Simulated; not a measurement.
# How EuPPt3 absorbs and reflects light, part 2 of 2

What colour and refractive index does EuPPt3 have at this level of theory?

DFT, PBE, plane-wave PAW, default files, scalar-relativistic, independent-particle optical response without local fields.

So far. Step 2 (Ground state and bands): There are states at the Fermi level within the smearing, so the occupations stay smeared and the carriers get a Drude term. The cell is left with a pressure of 4.9 GPa and forces up to 1.31 eV/Å, as it stands unrelaxed at this level.

## 3. Spectrum

With the density converged, the vertical transitions are summed over the zone.

This step: DFT, PBE, plane-wave PAW, default files, scalar-relativistic, independent-particle optical response without local fields.

File input.yaml:

```yaml
crystal:
  lattice:
    - [5.74507, 0.0, 0.0]
    - [0.0, 5.74507, 0.0]
    - [0.0, 0.0, 5.42138]
  atoms:
    - { symbol: Pt, position: [0.75, 0.25, 0.5] }
    - { symbol: Pt, position: [0.75, 0.75, 0.5] }
    - { symbol: Pt, position: [0.25, 0.75, 0.5] }
    - { symbol: Pt, position: [0.25, 0.25, 0.5] }
    - { symbol: Pt, position: [0.5, 0.0, 0.8549] }
    - { symbol: Pt, position: [0.0, 0.5, 0.1451] }
    - { symbol: Eu, position: [0.5, 0.5, 0.0], spin: 7.0 }
    - { symbol: Eu, position: [0.0, 0.0, 0.0], spin: 7.0 }
    - { symbol: P, position: [0.5, 0.0, 0.2789] }
    - { symbol: P, position: [0.0, 0.5, 0.7211] }
magnetization:
  spin_polarized: true
kpoints:
  mp_grid: { grid: [4, 4, 4] }
scf:
  occupations: { method: fermi_dirac, width: 0.05 }
hamiltonian:
  xc: pbe
  pseudopotentials: { kind: paw }
output:
  optics:
    e_range: [0, 14]
    de: 0.05
    sigma: 0.1
    drude_damping: 0.03
    nscf_kmesh: { grid: [4, 4, 4] }
    bands: { spectra_wanted_up_to: 14 }
```

Launch:

```bash
dft run input.yaml --threads 4 --pin off --max-ram 8192MiB --backend cpu --events-out ev --progress --plain --runs-dir out
```

Numbers of over 12 decimals in the logs are rounded to 6 here.

Log:

```text
[...]
Crystal: 10 atoms, lattice volume = 178.937 Å³
Basis set: ecut = 420 eV, 3543 PW (Γ)
Bands: 100, of which v1, the nominal top of the filled ones, is band 76 counted from 1 (75 counted from 0)
Symmetry: 16 space group operations
[...]
k-points: 18 of 64
[...]
Starting moments: Σ|m| = 14 μB on 2 of 10 sites
[...]
SCF iter   1: F=—  HF=-94194.519812 eV  |F-HF|=—  |Δ(HF+E_count)|=         —  Δρ=5.77e-2 (↑5.77e-2 ↓4.96e-2)  dr2=2.93e1  dr2_m=6.17e-1  M=13.421 μB ∫|m|=14.067 μB  β_m=0.30  ethr=3.10e-3  ⟨swp⟩=6.1  Hψ=13056  notcnv=0  defer=14
[...]
SCF iter  18: F=-94191.576292 eV  HF=-94191.576292 eV  |F-HF|=0.00e0  |Δ(HF+E_count)|=  4.37e-11  Δρ=7.11e-9 (↑7.11e-9 ↓1.84e-9)  dr2=1.18e-13  dr2_m=1.87e-14  M=13.330 μB ∫|m|=13.863 μB  ethr=1.00e-12  ⟨swp⟩=10.2  Hψ=14103  notcnv=0
SCF 1 converged in 18 iterations: F = -94191.576292 eV  dr2 = 1.18e-13
[...]
NSCF: frozen V_eff on 18 k-points
output.optics: what the bands over the 161 summed would add to eps1, eps2 and the energy-loss function is held between a lower and an upper bound (8 Lanczos steps). eps1, eps2 and their loss function (loss_summed_bands) are given on every row as the summed bands alone make them. Along an axis, on a row where the two bounds hold the loss function to about 1 % of the greater of itself and 0.5 % of |1/eps|, its cell (loss_completed) is given, with the completed eps1 and eps2 that it is formed of (a cell that is left empty reads nan in the table and null in the record). The two bounds hold it so along every axis on all 280 rows up to 14.000 eV. [rest of the remark cut]
SCF converged after 18 iterations
Magnetization: 13.3296 μB (82.6648 up, 69.3352 down)
Absolute magnetization: 13.8650 μB (∫|ρ↑−ρ↓|, with the PAW one-centre terms)
[...]
Per-site moments (μB) at R_I (Å): [(-0.028339, 0.972882), (-0.028339, 0.972882), (-0.028339, 0.972882), (-0.028339, 0.972882), (-0.041549, 0.948199362), (-0.041549, 0.948199), (6.581448, 1.228548), (6.581448, 1.228548), (-0.021658, 0.948199362), (-0.021658, 0.948199)]
Free energy (F): -94191.576292 eV
[...]
Internal energy: -94191.494836 eV  (E = F + TS)
E sigma→0 (E₀):  -94191.535564 eV
Entropy (-TS):   -0.081456 eV (-8.146 meV/atom)
Fermi energy:    18.048273 eV
[...]
--- Band table (eV; the first three rows and the last of 36) ---
  k-point 0 ↑: bands = [... 72 lower, 17.7176, 17.7260, 17.7628, 17.7718, 17.7740, 17.7760, 17.8302, 17.8302, ... 20 higher]
  k-point 1 ↑: bands = [... 72 lower, 17.7458, 17.7458, 17.7569, 17.7733, 17.7982, 17.8037, 17.8247, 17.8515, ... 20 higher]
  k-point 2 ↑: bands = [... 72 lower, 17.7741, 17.7860, 17.7963, 17.8146, 17.8146, 17.8425, 17.8666, 17.8666, ... 20 higher]
  k-point 17 ↓: bands = [... 72 lower, 20.6040, 20.6040, 20.7519, 20.7519, 22.0410, 22.0410, 22.1839, 22.1839, ... 20 higher]
```

Run time: 31 min. Hardware: 4 threads of Intel Xeon at 2.50GHz (Skylake/Cascade Lake), shared host; peak memory 4.3 GiB; 62 min of CPU time.

This step gave:

- absolute magnetization: 13.86 μB
- main peak of the optical conductivity above 1 eV, first axis: 8.971 eV
- Drude plasma energy, first axis: 2.950 eV
- bands summed: 161
- spectra valid up to: 24.69 eV
- program's estimate of the k-sum error in Im epsilon: 0.12 %
- electrons in the f-sum: 94.13

The Im ε has structure finer than the step of the table below, so its rows give means over 0.5 eV, whole bins alone (the curve runs from 0.3 to 14 eV). Peaks (eV: height): E ∥ x or y 1.45: 29.9; E ∥ z 1.45: 37.0.

The Im ε by photon energy; means over each step:

| photon energy (eV) | E ∥ x or y | E ∥ z |
| --- | --- | --- |
| 1.0 | 32.9 | 29.7 |
| 1.5 | 27.3 | 33.6 |
| 2.0 | 21.8 | 21.7 |
| 2.5 | 16.8 | 14.2 |
| 3.0 | 12.3 | 9.28 |
| 3.5 | 9.41 | 8.00 |
| 4.0 | 8.74 | 7.39 |
| 4.5 | 7.33 | 7.14 |
| 5.0 | 5.64 | 6.78 |
| 5.5 | 5.71 | 6.60 |
| 6.0 | 5.28 | 6.72 |
| 6.5 | 5.56 | 8.12 |
| 7.0 | 5.91 | 8.31 |
| 7.5 | 5.80 | 7.17 |
| 8.0 | 5.81 | 6.49 |
| 8.5 | 5.91 | 5.88 |
| 9.0 | 6.04 | 4.71 |
| 9.5 | 5.10 | 3.73 |
| 10.0 | 4.22 | 3.62 |
| 10.5 | 3.64 | 3.24 |
| 11.0 | 3.22 | 2.87 |
| 11.5 | 2.61 | 2.56 |
| 12.0 | 2.35 | 2.32 |
| 12.5 | 2.25 | 2.15 |
| 13.0 | 2.04 | 1.95 |
| 13.5 | 1.83 | 1.76 |

Re ε against photon energy:

| photon energy (eV) | E ∥ x or y | E ∥ z |
| --- | --- | --- |
| 0.5 | -6.45 | 1.26 |
| 1.0 | -0.553 | 8.62 |
| 1.5 | 2.57 | 1.72 |
| 2.0 | 0.678 | -5.50 |
| 2.5 | -2.15 | -2.92 |
| 3.0 | -3.03 | -1.71 |
| 3.5 | -0.976 | 0.238 |
| 4.0 | 0.120 | 1.47 |
| 4.5 | -0.813 | 1.92 |
| 5.0 | 0.0396 | 1.93 |
| 5.5 | 1.12 | 2.32 |
| 6.0 | 1.31 | 2.96 |
| 6.5 | 1.96 | 2.99 |
| 7.0 | 1.20 | 0.306 |
| 7.5 | 1.32 | -0.293 |
| 8.0 | 0.98 | -0.868 |
| 8.5 | 0.644 | -1.21 |
| 9.0 | -0.416 | -1.81 |
| 9.5 | -1.13 | -1.22 |
| 10.0 | -1.24 | -0.944 |
| 10.5 | -1.05 | -0.981 |
| 11.0 | -1.16 | -0.974 |
| 11.5 | -0.999 | -0.695 |
| 12.0 | -0.566 | -0.525 |
| 12.5 | -0.441 | -0.441 |
| 13.0 | -0.349 | -0.266 |
| 13.5 | -0.135 | -0.0452 |
| 14.0 | 0.0142 | 0.172 |

Refractive index n and extinction k against photon energy:

| photon energy (eV) | n, E ∥ x or y | k, E ∥ x or y | n, E ∥ z | k, E ∥ z |
| --- | --- | --- | --- | --- |
| 1 | 3.99 | 4.06 | 4.29 | 3.13 |
| 2 | 3.31 | 3.20 | 2.90 | 3.73 |
| 3 | 2.19 | 2.80 | 1.90 | 2.31 |
| 4 | 2.09 | 2.06 | 2.11 | 1.73 |
| 5 | 1.66 | 1.65 | 2.13 | 1.62 |
| 6 | 1.83 | 1.42 | 2.29 | 1.51 |
| 7 | 1.90 | 1.56 | 2.07 | 1.99 |
| 8 | 1.85 | 1.56 | 1.68 | 1.92 |
| 9 | 1.71 | 1.82 | 1.28 | 1.85 |
| 10 | 1.27 | 1.69 | 1.19 | 1.54 |
| 11 | 1.06 | 1.51 | 0.994 | 1.40 |
| 12 | 0.971 | 1.23 | 0.958 | 1.20 |
| 13 | 0.928 | 1.10 | 0.929 | 1.06 |
| 14 | 0.935 | 0.927 | 0.988 | 0.896 |

Loss function −Im 1/ε at q → 0 against energy loss; read off at these points:

| energy loss (eV) | E ∥ x or y | E ∥ z |
| --- | --- | --- |
| 0.5 | 0.0134 | 0.0158 |
| 1.0 | 0.0308 | 0.0337 |
| 1.5 | 0.0338 | 0.0271 |
| 2.0 | 0.0472 | 0.0435 |
| 2.5 | 0.0599 | 0.0684 |
| 3.0 | 0.0768 | 0.110 |
| 3.5 | 0.104 | 0.127 |
| 4.0 | 0.116 | 0.132 |
| 4.5 | 0.137 | 0.131 |
| 5.0 | 0.182 | 0.134 |
| 5.5 | 0.164 | 0.129 |
| 6.0 | 0.181 | 0.123 |
| 6.5 | 0.164 | 0.108 |
| 7.0 | 0.162 | 0.121 |
| 7.5 | 0.164 | 0.142 |
| 8.0 | 0.168 | 0.152 |
| 8.5 | 0.169 | 0.160 |
| 9.0 | 0.160 | 0.184 |
| 9.5 | 0.186 | 0.247 |
| 10.0 | 0.216 | 0.257 |
| 10.5 | 0.252 | 0.290 |
| 11.0 | 0.277 | 0.320 |
| 11.5 | 0.337 | 0.366 |
| 12.0 | 0.397 | 0.413 |
| 12.5 | 0.425 | 0.445 |
| 13.0 | 0.476 | 0.497 |
| 13.5 | 0.551 | 0.570 |
| 14.0 | 0.576 | 0.559 |

Values under 1 per cm are given as 1. Absorption coefficient against photon energy:

| photon energy (eV) | E ∥ x or y (1/cm) | E ∥ z (1/cm) |
| --- | --- | --- |
| 0.500 | 3.2e5 | 2.8e5 |
| 1.000 | 4.1e5 | 3.2e5 |
| 1.500 | 5.6e5 | 6.4e5 |
| 2.000 | 6.5e5 | 7.6e5 |
| 2.500 | 7.7e5 | 7.4e5 |
| 3.000 | 8.5e5 | 7.0e5 |
| 3.500 | 8.1e5 | 6.9e5 |
| 4.000 | 8.4e5 | 7.0e5 |
| 4.500 | 9.2e5 | 7.5e5 |
| 5.000 | 8.4e5 | 8.2e5 |
| 5.500 | 8.7e5 | 8.9e5 |
| 6.000 | 8.6e5 | 9.2e5 |
| 6.500 | 9.1e5 | 1.1e6 |
| 7.000 | 1.1e6 | 1.4e6 |
| 7.500 | 1.2e6 | 1.5e6 |
| 8.000 | 1.3e6 | 1.6e6 |
| 8.500 | 1.4e6 | 1.6e6 |
| 9.000 | 1.7e6 | 1.7e6 |
| 9.500 | 1.7e6 | 1.5e6 |
| 10.000 | 1.7e6 | 1.6e6 |
| 10.500 | 1.7e6 | 1.6e6 |
| 11.000 | 1.7e6 | 1.6e6 |
| 11.500 | 1.6e6 | 1.5e6 |
| 12.000 | 1.5e6 | 1.5e6 |
| 12.500 | 1.5e6 | 1.5e6 |
| 13.000 | 1.4e6 | 1.4e6 |
| 13.500 | 1.3e6 | 1.3e6 |
| 14.000 | 1.3e6 | 1.3e6 |

From ε follow the optical constants at some laser and lamp lines:

| wavelength (nm) | n xy | k xy | R (%) xy | 1/α xy | n z | k z | R (%) z | 1/α z |
| --- | --- | --- | --- | --- | --- | --- | --- | --- |
| 1064 | 3.82 | 3.551 | 57.4 | 24 nm | 4.77 | 3.278 | 56.7 | 26 nm |
| 800 | 3.83 | 3.661 | 58.3 | 17 nm | 4.11 | 4.257 | 62.8 | 15 nm |
| 532 | 2.86 | 3.269 | 55.3 | 13 nm | 2.42 | 3.151 | 55.2 | 13 nm |
| 365 | 2.09 | 2.327 | 44.1 | 12 nm | 2.05 | 2.027 | 38.9 | 14 nm |
| 308 | 2.10 | 2.076 | 39.6 | 12 nm | 2.12 | 1.727 | 33.3 | 14 nm |
| 248 | 1.66 | 1.653 | 32.3 | 12 nm | 2.13 | 1.617 | 31.4 | 12 nm |
| 193 | 1.93 | 1.381 | 26.4 | 11 nm | 2.39 | 1.616 | 32.2 | 9.5 nm |

In reflection the computed colour is light grey: x = 0.319, y = 0.336, luminous reflectivity 55 %.

## 4. Outcome

```yaml
gap_on_the_path: 0 eV
main_peak_of_the_optical_conductivity_above_1_ev_first_axis: 8.97 eV
drude_plasma_energy_first_axis: 2.95 eV
```

At this level (PBE, independent particles) EuPPt3 is a metal with a Drude plasma energy of 3.0 eV; it reflects 56 % at 550 nm for E ∥ x. Along x the bare Drude plasma energy is 3.0 eV; Re ε first rises through zero at 1.06 eV, far lower, because interband transitions screen the carriers. Im ε is 31 there, so the loss peak at that energy is weak. In reflection the computed colour is light grey: x = 0.319, y = 0.336, luminous reflectivity 55 %. In the base run ε includes the program's bounded estimate of what the bands above those summed add. The carriers' damping of 0.03 eV is typed, not computed; at 0.8 eV the carriers give 1 % of Im ε along the first axis; the rest comes from the sum over bands, which at low energy also holds close bands and the noise of the mesh. Open f shells are treated without a Hubbard term, which puts f bands too near the Fermi level. Spin-orbit coupling is left out although heavy atoms are present. The magnetic state comes from one start and need not be the lowest. The Fermi-Dirac width of 0.05 eV acts as an electron temperature of 580 K in the carriers' term.

[Logs are printed without paths, hosts, clocks, repeated set-up lines and the standing remarks that a program may print on its own settings, such as how far it seeks lower states.]

[Hosts, paths, dates, database ids (printed as entryN), source tags and the programs' standing remarks are cut or masked in the printed files.]
